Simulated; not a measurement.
# SiC (F-43m): Ag_Si, q = 0

Aim: the structure, spin and electronic states of Ag_Si in SiC (F-43m) with charge 0. The model is a cell of 54 host atoms with 1 Si taken out and 1 Ag put in.

Program: an electronic-structure code. Level of theory: plane-wave PAW DFT, r2SCAN; relaxation and single points of a defect supercell. Results are calculated unless marked as measured.

## (1) Set-up

The cell holds 54 atoms: 26 Si, 27 C and 1 Ag. Its edges and angles: a = 9.242 Å, b = 9.242 Å, c = 9.242 Å, α = 60.0°, β = 60.0°, γ = 60.0°. It derives from SiC (space group F-43m). Nearest the centre at fractional (0.333, 0.667, 0.667): Ag35 at 0.00 Å, C30 at 1.89 Å, C34 at 1.89 Å, C36 at 1.89 Å, C18 at 1.89 Å, Si25 at 3.08 Å, Si23 at 3.08 Å, Si13 at 3.08 Å.

Screening for the image-charge correction: ε∞ = 7.06, ε0 = 10.43, computed on the host (DFPT, PBEsol, on the r2SCAN cell), and a cell off the functional's own equilibrium shifts the ionic part.

The cell's shortest repeat is 9.2 Å.

Spin is on, and the cell's moment is fixed at 1 μB.

## (2) Relaxing the atoms, r2SCAN

Random displacements of about 0.05 Å break the site symmetry at the start, so that the relaxation can reach a distorted minimum if there is one. Forces are taken on a 2×2×2 shifted mesh. The electron count is odd, so at least one spin is unpaired; this run locks the moment at 1 μB.

q0_M1.relax/input.yaml

```yaml
crystal:
  lattice:
    - [0.0, 6.53488873, 6.53488873]
    - [6.53488873, 0.0, 6.53488873]
    - [6.53488873, 6.53488873, 0.0]
  atoms:
    - { symbol: Si, position: [0.0, 0.0, 0.0] }
    - { symbol: C, position: [0.08333333, 0.08333333, 0.08333333] }
    - { symbol: Si, position: [0.0, 0.0, 0.33333333] }
    - { symbol: C, position: [0.08333333, 0.08333333, 0.41666667] }
    - { symbol: Si, position: [0.0, 0.0, 0.66666667] }
    - { symbol: C, position: [0.08333333, 0.08333333, 0.75] }
    - { symbol: Si, position: [0.0, 0.33333333, 0.0] }
    - { symbol: C, position: [0.08333333, 0.41666667, 0.08333333] }
    - { symbol: Si, position: [0.0, 0.33333333, 0.33333333] }
    - { symbol: C, position: [0.08333333, 0.41666667, 0.41666667] }
    - { symbol: Si, position: [0.0, 0.33333333, 0.66666667] }
    - { symbol: C, position: [0.08333333, 0.41666667, 0.75] }
    - { symbol: Si, position: [0.0, 0.66666667, 0.0] }
    - { symbol: C, position: [0.08333333, 0.75, 0.08333333] }
    - { symbol: Si, position: [0.0, 0.66666667, 0.33333333] }
    - { symbol: C, position: [0.08333333, 0.75, 0.41666667] }
    - { symbol: Si, position: [0.0, 0.66666667, 0.66666667] }
    - { symbol: C, position: [0.08333333, 0.75, 0.75] }
    - { symbol: Si, position: [0.33333333, 0.0, 0.0] }
    - { symbol: C, position: [0.41666667, 0.08333333, 0.08333333] }
    - { symbol: Si, position: [0.33333333, 0.0, 0.33333333] }
    - { symbol: C, position: [0.41666667, 0.08333333, 0.41666667] }
    - { symbol: Si, position: [0.33333333, 0.0, 0.66666667] }
    - { symbol: C, position: [0.41666667, 0.08333333, 0.75] }
    - { symbol: Si, position: [0.33333333, 0.33333333, 0.0] }
    - { symbol: C, position: [0.41666667, 0.41666667, 0.08333333] }
    - { symbol: Si, position: [0.33333333, 0.33333333, 0.33333333] }
    - { symbol: C, position: [0.41666667, 0.41666667, 0.41666667] }
    - { symbol: Si, position: [0.33333333, 0.33333333, 0.66666667] }
    - { symbol: C, position: [0.41666667, 0.41666667, 0.75] }
    - { symbol: Si, position: [0.33333333, 0.66666667, 0.0] }
    - { symbol: C, position: [0.41666667, 0.75, 0.08333333] }
    - { symbol: Si, position: [0.33333333, 0.66666667, 0.33333333] }
    - { symbol: C, position: [0.41666667, 0.75, 0.41666667] }
    - { symbol: Ag, position: [0.33333333, 0.66666667, 0.66666667] }
    - { symbol: C, position: [0.41666667, 0.75, 0.75] }
    - { symbol: Si, position: [0.66666667, 0.0, 0.0] }
    - { symbol: C, position: [0.75, 0.08333333, 0.08333333] }
    - { symbol: Si, position: [0.66666667, 0.0, 0.33333333] }
    - { symbol: C, position: [0.75, 0.08333333, 0.41666667] }
    - { symbol: Si, position: [0.66666667, 0.0, 0.66666667] }
    - { symbol: C, position: [0.75, 0.08333333, 0.75] }
    - { symbol: Si, position: [0.66666667, 0.33333333, 0.0] }
    - { symbol: C, position: [0.75, 0.41666667, 0.08333333] }
    - { symbol: Si, position: [0.66666667, 0.33333333, 0.33333333] }
    - { symbol: C, position: [0.75, 0.41666667, 0.41666667] }
    - { symbol: Si, position: [0.66666667, 0.33333333, 0.66666667] }
    - { symbol: C, position: [0.75, 0.41666667, 0.75] }
    - { symbol: Si, position: [0.66666667, 0.66666667, 0.0] }
    - { symbol: C, position: [0.75, 0.75, 0.08333333] }
    - { symbol: Si, position: [0.66666667, 0.66666667, 0.33333333] }
    - { symbol: C, position: [0.75, 0.75, 0.41666667] }
    - { symbol: Si, position: [0.66666667, 0.66666667, 0.66666667] }
    - { symbol: C, position: [0.75, 0.75, 0.75] }
  host:
    repeats: [3, 3, 3]
    atoms:
      - { symbol: Si, position: [0.0, 0.0, 0.0] }
      - { symbol: C, position: [0.25, 0.25, 0.25] }
basis:
  ecutwfc: 500
  xc_grid: 2
hamiltonian:
  xc: r2scan
  pseudopotentials: { kind: paw, paw: { folder: soft_1 } }
kpoints:
  mp_grid: { grid: [2, 2, 2], shift: [0.5, 0.5, 0.5] }
magnetization:
  spin_polarized: true
  initial_magnetization: 1
  spin_locking: { lock_magnetization: hard }
scf:
  occupations: { method: fixed }
  max_iter: 60
output:
  forces: true
  charged_corrections:
    epsilon: 7.06
    static_epsilon: 10.43
    defect_position: [0.333333, 0.666667, 0.666667]
relax:
  f_tol: 0.02
  max_steps: 80
  random_displacement: { amplitude: 0.05, seed: 1653 }
checkpoint:
  write: "../q0_M1.relax.run"
  compress: false
  write_wavefunctions: true
  write_every: 100000
```

Started as:

```
dft run input.yaml --threads 4 --pin off --max-ram 7536MiB --backend cpu --events-out ev --progress --plain --runs-dir out
```

Numbers of over 12 decimals in the logs are rounded to 6 here.

Log:

```text
[... repeated set-up lines and file paths are left out, and long positions are rounded to six places ...]
Warning: This run holds its total moment fixed (magnetization.spin_locking.lock_magnetization: hard) and mixes its density by anderson or broyden (scf.mixing.algorithm, typed or taken by auto). [...]
Engine: dft, aarch64-unknown-linux-gnu
Pseudopotentials: kind: paw
Pseudopotential: Si, paw, valence charge 4, recommended cutoff 500 eV (meta_gga), soft_1/Si.paw
Pseudopotential: C, paw, valence charge 4, recommended cutoff 500 eV (meta_gga), soft_1/C.paw
Pseudopotential: Ag, paw, valence charge 19, recommended cutoff 500 eV (meta_gga), soft_1/Ag.paw
Functional definition: r2SCAN
  parameter k0 = 0.174
  parameter k1 = 0.065
  parameter a1 = 4.9479
  exchange = r2scan_x(k0 = k0, k1 = k1, a1 = a1)
  correlation = r2scan_c
Crystal: 54 atoms, lattice volume = 558.142 Å³
Basis set: ecut = 500 eV, 14163 PW (Γ), exchange–correlation on 144×144×144 points (8 copies of the dense FFT grid, shifted against one another)
Bands: 170, of which v1, the nominal top of the filled ones, is band 116 counted from 1 (115 counted from 0)
Symmetry: 1 space group operations
k-points: 4 of 8 (time reversal used)
Non-local potential: Si, projectors of the file, l = 0: 2, l = 1: 2, l = 2: 1
Non-local potential: C, projectors of the file, l = 0: 2, l = 1: 2, l = 2: 1
Non-local potential: Ag, projectors of the file, l = 0: 3, l = 1: 2, l = 2: 2, l = 3: 1
PAW form: soft (Blöchl's): semilocal exchange-correlation on the pseudo side does not see the compensation charge
PAW frozen core: Si, regenerated for the run's functional (the file was generated under x = pbe(κ = 0.804, μ = 0.219515), c = pbe(β = 0.066725))
PAW frozen core: C, regenerated for the run's functional (the file was generated under x = pbe(κ = 0.804, μ = 0.219515), c = pbe(β = 0.066725))
PAW frozen core: Ag, regenerated for the run's functional (the file was generated under x = pbe(κ = 0.804, μ = 0.219515), c = pbe(β = 0.066725))
PAW one-centre angular grid: Si, 302 points (default); XC on 160 Gauss nodes
PAW one-centre angular grid: C, 302 points (default); XC on 219 of its mesh's 2255 points in the sphere
PAW one-centre angular grid: Ag, 590 points (default); XC on 160 Gauss nodes
Initial density: superposition of atomic densities (chi_scale 0.1, normalization cell)
Starting moments: Σ|m| = 1 μB on 54 of 54 sites
Initial wavefunctions: pseudopotential atomic-orbital guess
Functional: x = r2scan, c = r2scan; τ floored in thin density (d = 2e-4 eV/Å³)
SCF iter   1: F=—  HF=-31060.596716 eV  |F-HF|=—  |Δ(HF+E_count)|=         —  Δρ=7.94e-2 (↑7.61e-2 ↓7.94e-2)  dr2=1.73e2  dr2_τ=3.98e0  dr2_m=1.23e-1  M=1.000 μB ∫|m|=1.002 μB  β_m=1.20  ethr=3.10e-3  ⟨swp⟩=5.0  Hψ=4702  notcnv=0  defer=412
preconditioner: auto → Resta (q_TF=auto, 2.355 Å⁻¹)  ε∞=4.1  [insulator: Δε(μ)=0.016 eV  Ē_g=13.437 eV  n_scr=136 (ndim 8)  ℏωp=23.5 eV  f_vac=0.000  ε∞_Penn≈4.1]
spin=Collinear: Resta preconditioning applied to the charge; magnetization (m = ρ↑ − ρ↓) channel mixes plain (no charge-response kernel on spin).
SCF iter   2: F=—  HF=-31028.353737 eV  |F-HF|=—  |Δ(HF+E_count)|=    3.22e1  Δρ=4.23e-2 (↑4.23e-2 ↓4.18e-2)  dr2=4.66e1  dr2_τ=2.73e-1  dr2_m=4.76e-2  M=1.000 μB ∫|m|=1.058 μB  β_m=1.20  ethr=3.10e-3  ⟨swp⟩=3.0  Hψ=2411  notcnv=0  defer=418  κ⁻¹=1.0e0(r=1)
SCF iter   3: F=—  HF=-31019.938815 eV  |F-HF|=—  |Δ(HF+E_count)|=    8.41e0  Δρ=2.04e-2 (↑2.04e-2 ↓2.03e-2)  dr2=8.67e0  dr2_τ=3.23e-2  dr2_m=8.81e-3  M=1.000 μB ∫|m|=1.139 μB  β_m=1.20  ethr=3.10e-3  ⟨swp⟩=2.6  Hψ=2307  notcnv=0  defer=419  κ⁻¹=1.2e-1(r=2)
SCF iter   4: F=—  HF=-31019.824484 eV  |F-HF|=—  |Δ(HF+E_count)|=   1.14e-1  Δρ=1.05e-2 (↑1.05e-2 ↓1.05e-2)  dr2=1.41e0  dr2_τ=8.17e-3  dr2_m=1.68e-3  M=1.000 μB ∫|m|=1.155 μB  β_m=1.20  ethr=3.10e-3  ⟨swp⟩=2.0  Hψ=1824  notcnv=0  defer=418  κ⁻¹=4.1e-3(r=3)
SCF iter   5: F=—  HF=-31020.061294 eV  |F-HF|=—  |Δ(HF+E_count)|=   2.37e-1  Δρ=4.18e-3 (↑4.10e-3 ↓4.18e-3)  dr2=2.27e-1  dr2_τ=1.49e-3  dr2_m=1.82e-3  M=1.000 μB ∫|m|=1.120 μB  β_m=1.20  ethr=6.12e-4  ⟨swp⟩=2.0  Hψ=995  notcnv=0  defer=420  κ⁻¹=1.4e-3(r=4)
SCF iter   6: F=—  HF=-31020.097354 eV  |F-HF|=—  |Δ(HF+E_count)|=   3.61e-2  Δρ=9.46e-4 (↑9.46e-4 ↓8.44e-4)  dr2=9.99e-3  dr2_τ=1.29e-4  dr2_m=4.50e-4  M=1.000 μB ∫|m|=1.120 μB  β_m=1.20  ethr=9.83e-5  ⟨swp⟩=2.8  Hψ=1842  notcnv=0  defer=420  κ⁻¹=2.0e-4(r=5)
SCF iter   7: F=—  HF=-31020.099528 eV  |F-HF|=—  |Δ(HF+E_count)|=   2.17e-3  Δρ=5.94e-4 (↑5.87e-4 ↓5.94e-4)  dr2=4.52e-3  dr2_τ=3.56e-5  dr2_m=1.96e-5  M=1.000 μB ∫|m|=1.128 μB  β_m=1.20  ethr=4.33e-6  ⟨swp⟩=2.1  Hψ=1863  notcnv=0  defer=420  κ⁻¹=1.8e-5(r=6)
SCF iter   8: F=—  HF=-31020.100672 eV  |F-HF|=—  |Δ(HF+E_count)|=   1.14e-3  Δρ=2.53e-4 (↑2.53e-4 ↓2.53e-4)  dr2=7.45e-4  dr2_τ=9.36e-6  dr2_m=1.06e-5  M=1.000 μB ∫|m|=1.135 μB  β_m=1.20  ethr=1.95e-6  ⟨swp⟩=2.0  Hψ=1835  notcnv=0  defer=420  κ⁻¹=4.5e-6(r=7)
SCF iter   9: F=—  HF=-31020.101081 eV  |F-HF|=—  |Δ(HF+E_count)|=   4.09e-4  Δρ=7.70e-5 (↑7.67e-5 ↓7.70e-5)  dr2=9.82e-5  dr2_τ=7.92e-7  dr2_m=2.50e-6  M=1.000 μB ∫|m|=1.136 μB  β_m=1.20  ethr=3.22e-7  ⟨swp⟩=2.0  Hψ=1899  notcnv=0  defer=420  κ⁻¹=6.8e-7(r=8)
SCF iter  10: F=—  HF=-31020.101124 eV  |F-HF|=—  |Δ(HF+E_count)|=   4.31e-5  Δρ=2.95e-5 (↑2.94e-5 ↓2.95e-5)  dr2=1.44e-5  dr2_τ=1.27e-7  dr2_m=3.99e-7  M=1.000 μB ∫|m|=1.137 μB  β_m=1.20  ethr=4.25e-8  ⟨swp⟩=2.0  Hψ=1833  notcnv=0  defer=420  κ⁻¹=4.5e-7(r=8)
SCF iter  11: F=—  HF=-31020.101127 eV  |F-HF|=—  |Δ(HF+E_count)|=   2.42e-6  Δρ=1.72e-5 (↑1.59e-5 ↓1.72e-5)  dr2=3.36e-6  dr2_τ=5.29e-8  dr2_m=3.46e-7  M=1.000 μB ∫|m|=1.138 μB  β_m=1.20  ethr=4.33e-9  ⟨swp⟩=4.0  Hψ=3806  notcnv=0  κ⁻¹=3.1e-7(r=8)
SCF iter  12: F=—  HF=-31020.101130 eV  |F-HF|=—  |Δ(HF+E_count)|=   3.80e-6  Δρ=9.91e-6 (↑9.91e-6 ↓9.45e-6)  dr2=9.34e-7  dr2_τ=2.11e-8  dr2_m=2.14e-7  M=1.000 μB ∫|m|=1.140 μB  β_m=1.20  ethr=1.45e-9  ⟨swp⟩=4.0  Hψ=3507  notcnv=0  κ⁻¹=4.4e-7(r=8)
SCF iter  13: F=—  HF=-31020.101134 eV  |F-HF|=—  |Δ(HF+E_count)|=   3.33e-6  Δρ=6.74e-6 (↑6.60e-6 ↓6.74e-6)  dr2=2.72e-7  dr2_τ=1.18e-8  dr2_m=1.49e-7  M=1.000 μB ∫|m|=1.141 μB  β_m=1.20  ethr=4.04e-10  ⟨swp⟩=4.0  Hψ=3410  notcnv=0  κ⁻¹=4.9e-7(r=8)
SCF iter  14: F=—  HF=-31020.101136 eV  |F-HF|=—  |Δ(HF+E_count)|=   2.05e-6  Δρ=5.32e-6 (↑5.16e-6 ↓5.32e-6)  dr2=1.37e-7  dr2_τ=7.91e-9  dr2_m=1.01e-7  M=1.000 μB ∫|m|=1.142 μB  β_m=1.20  ethr=1.18e-10  ⟨swp⟩=3.9  Hψ=3242  notcnv=0  κ⁻¹=6.6e-6(r=8)
[...]
relax step   3: F+E_penalty+E_count = -31024.00354623 eV  Δ(F+E_penalty+E_count) = -8.590e-1 eV  max|allowed force component| = 2.482e-1 eV/Å  Δτ_max = 0.1138 Å  (8 SCF iters, dr2 threshold 1.00e-4 eV, accepted)
relax step   4: F+E_penalty+E_count = -31024.01749568 eV  Δ(F+E_penalty+E_count) = -1.395e-2 eV  max|allowed force component| = 1.087e-1 eV/Å  Δτ_max = 0.0340 Å  (9 SCF iters, dr2 threshold 3.85e-6 eV, accepted)
relax step   5: F+E_penalty+E_count = -31024.02136474 eV  Δ(F+E_penalty+E_count) = -3.869e-3 eV  max|allowed force component| = 1.173e-2 eV/Å  Δτ_max = 0.0107 Å  (9 SCF iters, dr2 threshold 7.38e-7 eV, accepted)
relax step   6: F+E_penalty+E_count = -31024.02136475 eV  Δ(F+E_penalty+E_count) = -6.385e-9 eV  max|allowed force component| = 1.172e-2 eV/Å  Δτ_max = 0.0000 Å  (2 SCF iters, accepted)
relax step   7: F+E_penalty+E_count = -31024.02141807 eV  Δ(F+E_penalty+E_count) = -5.332e-5 eV  max|allowed force component| = 4.354e-3 eV/Å  Δτ_max = 0.0010 Å  (7 SCF iters, accepted)
SCF iter   1: F=—  HF=-31024.021418 eV  |F-HF|=—  |Δ(HF+E_count)|=         —  Δρ=1.81e-5 (↑1.81e-5 ↓1.76e-5)  dr2=7.44e-6  dr2_τ=3.96e-6  dr2_m=9.68e-8  M=1.000 μB ∫|m|=1.388 μB  β_m=1.20  ethr=3.74e-8  ⟨swp⟩=4.0  Hψ=2483  notcnv=0  defer=382
SCF iter   2: F=—  HF=-31024.021425 eV  |F-HF|=—  |Δ(HF+E_count)|=   7.12e-6  Δρ=1.34e-5 (↑1.34e-5 ↓1.25e-5)  dr2=3.92e-6  dr2_τ=7.59e-9  dr2_m=1.44e-8  M=1.000 μB ∫|m|=1.388 μB  β_m=1.20  ethr=3.22e-9  ⟨swp⟩=2.0  Hψ=2348  notcnv=0  defer=382  κ⁻¹=1.0e0(r=1)
SCF iter   3: F=—  HF=-31024.021424 eV  |F-HF|=—  |Δ(HF+E_count)|=   7.12e-7  Δρ=6.90e-6 (↑6.82e-6 ↓6.90e-6)  dr2=9.60e-7  dr2_τ=6.41e-9  dr2_m=2.12e-9  M=1.000 μB ∫|m|=1.388 μB  β_m=1.20  ethr=1.70e-9  ⟨swp⟩=2.5  Hψ=1625  notcnv=0  defer=382  κ⁻¹=2.1e-1(r=2)
SCF iter   4: F=—  HF=-31024.021424 eV  |F-HF|=—  |Δ(HF+E_count)|=   1.21e-7  Δρ=2.68e-6 (↑2.52e-6 ↓2.68e-6)  dr2=1.21e-7  dr2_τ=7.34e-10  dr2_m=1.32e-9  M=1.000 μB ∫|m|=1.388 μB  β_m=1.20  ethr=4.16e-10  ⟨swp⟩=2.0  Hψ=1694  notcnv=0  defer=382  κ⁻¹=9.9e-3(r=3)
SCF iter   5: F=-31024.021424 eV  HF=-31024.021424 eV  |F-HF|=3.78e-9  |Δ(HF+E_count)|=   1.48e-8  Δρ=1.17e-6 (↑1.17e-6 ↓1.13e-6)  dr2=1.86e-8  dr2_τ=1.29e-10  dr2_m=3.54e-10  M=1.000 μB ∫|m|=1.388 μB  ethr=4.33e-11  ⟨swp⟩=4.0  Hψ=3741  notcnv=0
SCF 8 converged in 5 iterations: F = -31024.021424 eV  dr2 = 1.86e-8
relax step   8: F+E_penalty+E_count = -31024.02142381 eV  Δ(F+E_penalty+E_count) = -5.741e-6 eV  max|allowed force component| = 1.727e-3 eV/Å  Δτ_max = 0.0004 Å  (5 SCF iters, accepted)
NSCF: frozen V_eff on 4 k-points
the band table was solved once a step of the walk had ended and its energy, with any forces and stress, was formed, with the checks that follow a solve (7848 applications of the Hamiltonian). They found nothing against the state; [...]
iter 1 solved again at ethr=8.04e-12 eV; its pass at ethr=3.10e-3 eV (dr2=1.86e-8 eV) is discarded
SCF iter   1: F=—  HF=-31024.021424 eV  |F-HF|=—  |Δ(HF+E_count)|=         —  Δρ=1.17e-6 (↑1.17e-6 ↓1.13e-6)  dr2=1.86e-8  dr2_τ=1.29e-10  dr2_m=3.55e-10  M=1.000 μB ∫|m|=1.388 μB  β_m=1.20  ethr=8.04e-12  ⟨swp⟩=1.0  Hψ=3792  notcnv=0
SCF iter   2: F=-31024.021424 eV  HF=-31024.021424 eV  |F-HF|=2.59e-9  |Δ(HF+E_count)|=   3.44e-9  Δρ=8.64e-7 (↑8.46e-7 ↓8.64e-7)  dr2=1.05e-8  dr2_τ=6.37e-11  dr2_m=7.50e-11  M=1.000 μB ∫|m|=1.388 μB  ethr=8.04e-12  ⟨swp⟩=3.0  Hψ=2355  notcnv=0
SCF 9 converged in 2 iterations: F = -31024.021424 eV  dr2 = 1.05e-8
NSCF: frozen V_eff on 4 k-points
the band table was solved once a step of the walk had ended and its energy, with any forces and stress, was formed, with the checks that follow a solve (4983 applications of the Hamiltonian). They found nothing against the state; [...]
SCF converged after 2 iterations
Stability not checked: this state was not tested for a lower state beside it, because the mixer in use, unlike msr1, does not test its closes by its own steps (another_mixer; see scf.mixing.algorithm and scf.lower_state_search)
Magnetization: 1.0000 μB (116.0000 up, 115.0000 down)
Absolute magnetization: 1.4087 μB (∫|ρ↑−ρ↓|, with the PAW one-centre terms)
Spin contamination: 0.1623 ħ² per cell (⟨S²⟩ above its minimum at these occupations)
Per-site moments (μB) at R_I (Å): [(-3.100467562010989e-5, 0.777983), (-0.00074064, 0.778192), (3.4886660320901063e-6, 0.777668), [... 51 left out ...]
Free energy (F): -31024.021424 eV
Harris-Foulkes:  -31024.021424 eV  (|F-HF|=2.59e-9)
Internal energy: -31024.021424 eV  (E = F + TS)
E sigma→0 (E₀):  -31024.021424 eV
Fermi energy:    10.644902 (↑ 10.612764, ↓ 10.677040) eV
--- Per-component energies (eV) ---
  E_band       = 333.747688
  E_kinetic    = 4041.659747
  E_local      = -6475.682917  (includes V_loc(G=0)·N_el)
  E_nonlocal   = 1203.603468
  E_hartree    = 2762.489914
  E_xc         = -2838.479255
  E_vxc        = -3354.258655  (∫ρ·V_xc dr)
  E_paw        = -20195.395483  (= ΣΔE_a)
  E_vpaw       = -768.892692  (= ΣTr[D̂ρ^β])
  E_aug_tail   = 0.000530  (compensation charges beyond the density's cutoff)
  E_vtau       = 162.338298  (kinetic-family band-sum trace: ∫τ·v_τ [+ j·A + Jᵃ·Aᵃ] dr)
  E_ewald      = -9519.051966
  E_core_change = -3.165461  (= ΣΔE_core)
  E_smearing   = -0.000000  (= −TS)
  E_closure    = 0.000000  (closes the sum)
  Σ components = -31024.021424   (vs F -31024.021424, Δ=0.00e0)
--- Forces (eV/Å), atoms counted from 1 ---
  atom   1  Si     0.00004649     0.00009938     0.00011873
  atom   2  C     -0.00026455     0.00012072     0.00000168
  [... 2 atoms left out ...]
  atom   5  Si     0.00013959    -0.00067722     0.00012818
  [... 7 atoms left out ...]
  atom  13  Si    -0.00071636    -0.00077926     0.00044766
  [... 4 atoms left out ...]
  atom  18  C     -0.00048775     0.00174085    -0.00130404
  [... 4 atoms left out ...]
  atom  23  Si    -0.00045126     0.00038308    -0.00018590
  [... 6 atoms left out ...]
  atom  30  C      0.00052992    -0.00112868    -0.00090420
  atom  31  Si    -0.00024412     0.00001274    -0.00017939
  [... 2 atoms left out ...]
  atom  34  C     -0.00059847     0.00134041     0.00050058
  atom  35  Ag    -0.00004597    -0.00013694     0.00039379
  atom  36  C     -0.00024356    -0.00064009     0.00051405
  [... 16 atoms left out ...]
  atom  53  Si    -0.00005442    -0.00023098    -0.00000397
  [... 1 atom left out ...]
  max |Σ_I F_I| component: 6.88e-3 eV/Å
--- Band table (eV; the first three rows and the last of 8) ---
  k-point 0 ↑: bands = ["-84.8672", "-47.4794", "-47.4468", "-47.4240", [... 162 left out ...] "18.5908", "18.6414", "18.6427", "18.6970"]
  k-point 1 ↑: bands = ["-84.8672", "-47.4794", "-47.4468", "-47.4240", [... 162 left out ...] "18.3256", "18.3585", "18.4211", "18.5601"]
  [... further k-points left out ...]
--- Relaxed structure (8 steps of the walk, 8 accepted, 0 SCFs on fresh bases) ---
  F+E_penalty+E_count = -31024.02142381 eV   max|allowed force component| = 1.727e-3 eV/Å
  atoms:
    - { symbol: Si, position: [-0.000281, 0.000115, 0.000265] }
    - { symbol: C, position: [0.082944, 0.083596, 0.083743] }
    [... 2 atoms left out ...]
    - { symbol: Si, position: [-0.001254, 0.002520, 0.666343] }
    [... 7 atoms left out ...]
    - { symbol: Si, position: [-0.001257, 0.666205, 0.002657] }
    [... 4 atoms left out ...]
    - { symbol: C, position: [0.051231, 0.760464, 0.760574] }
    [... 4 atoms left out ...]
    - { symbol: Si, position: [0.332955, 0.001732, 0.666748] }
    [... 6 atoms left out ...]
    - { symbol: C, position: [0.426192, 0.385833, 0.761431] }
    - { symbol: Si, position: [0.332954, 0.666589, 0.001895] }
    [... 2 atoms left out ...]
    - { symbol: C, position: [0.426153, 0.761287, 0.385993] }
    - { symbol: Ag, position: [0.332404, 0.666393, 0.666557] }
    - { symbol: C, position: [0.427014, 0.760139, 0.760312] }
    [... 16 atoms left out ...]
    - { symbol: Si, position: [0.667956, 0.666753, 0.666912] }
    [... 1 atom left out ...]
```

It took 6.6 min on 4 threads of Arm Neoverse V2, shared host; peak memory 3.4 GiB; 25 min of CPU time.

(Continued in part 2 of 2.)

[Logs are printed without paths, hosts, clocks, repeated set-up lines and the standing remarks that a program may print on its own settings, such as how far it seeks lower states.]

[Hosts, paths, dates, database ids (printed as entryN), source tags and the programs' standing remarks are cut or masked in the printed files.]

[A defect's name tells the site on which it was built; relaxed atoms can leave that site.]

[For some hosts the program warned that the k-mesh of the response run may be too coarse for force constants and the static dielectric constant; such warnings are not shown here.]
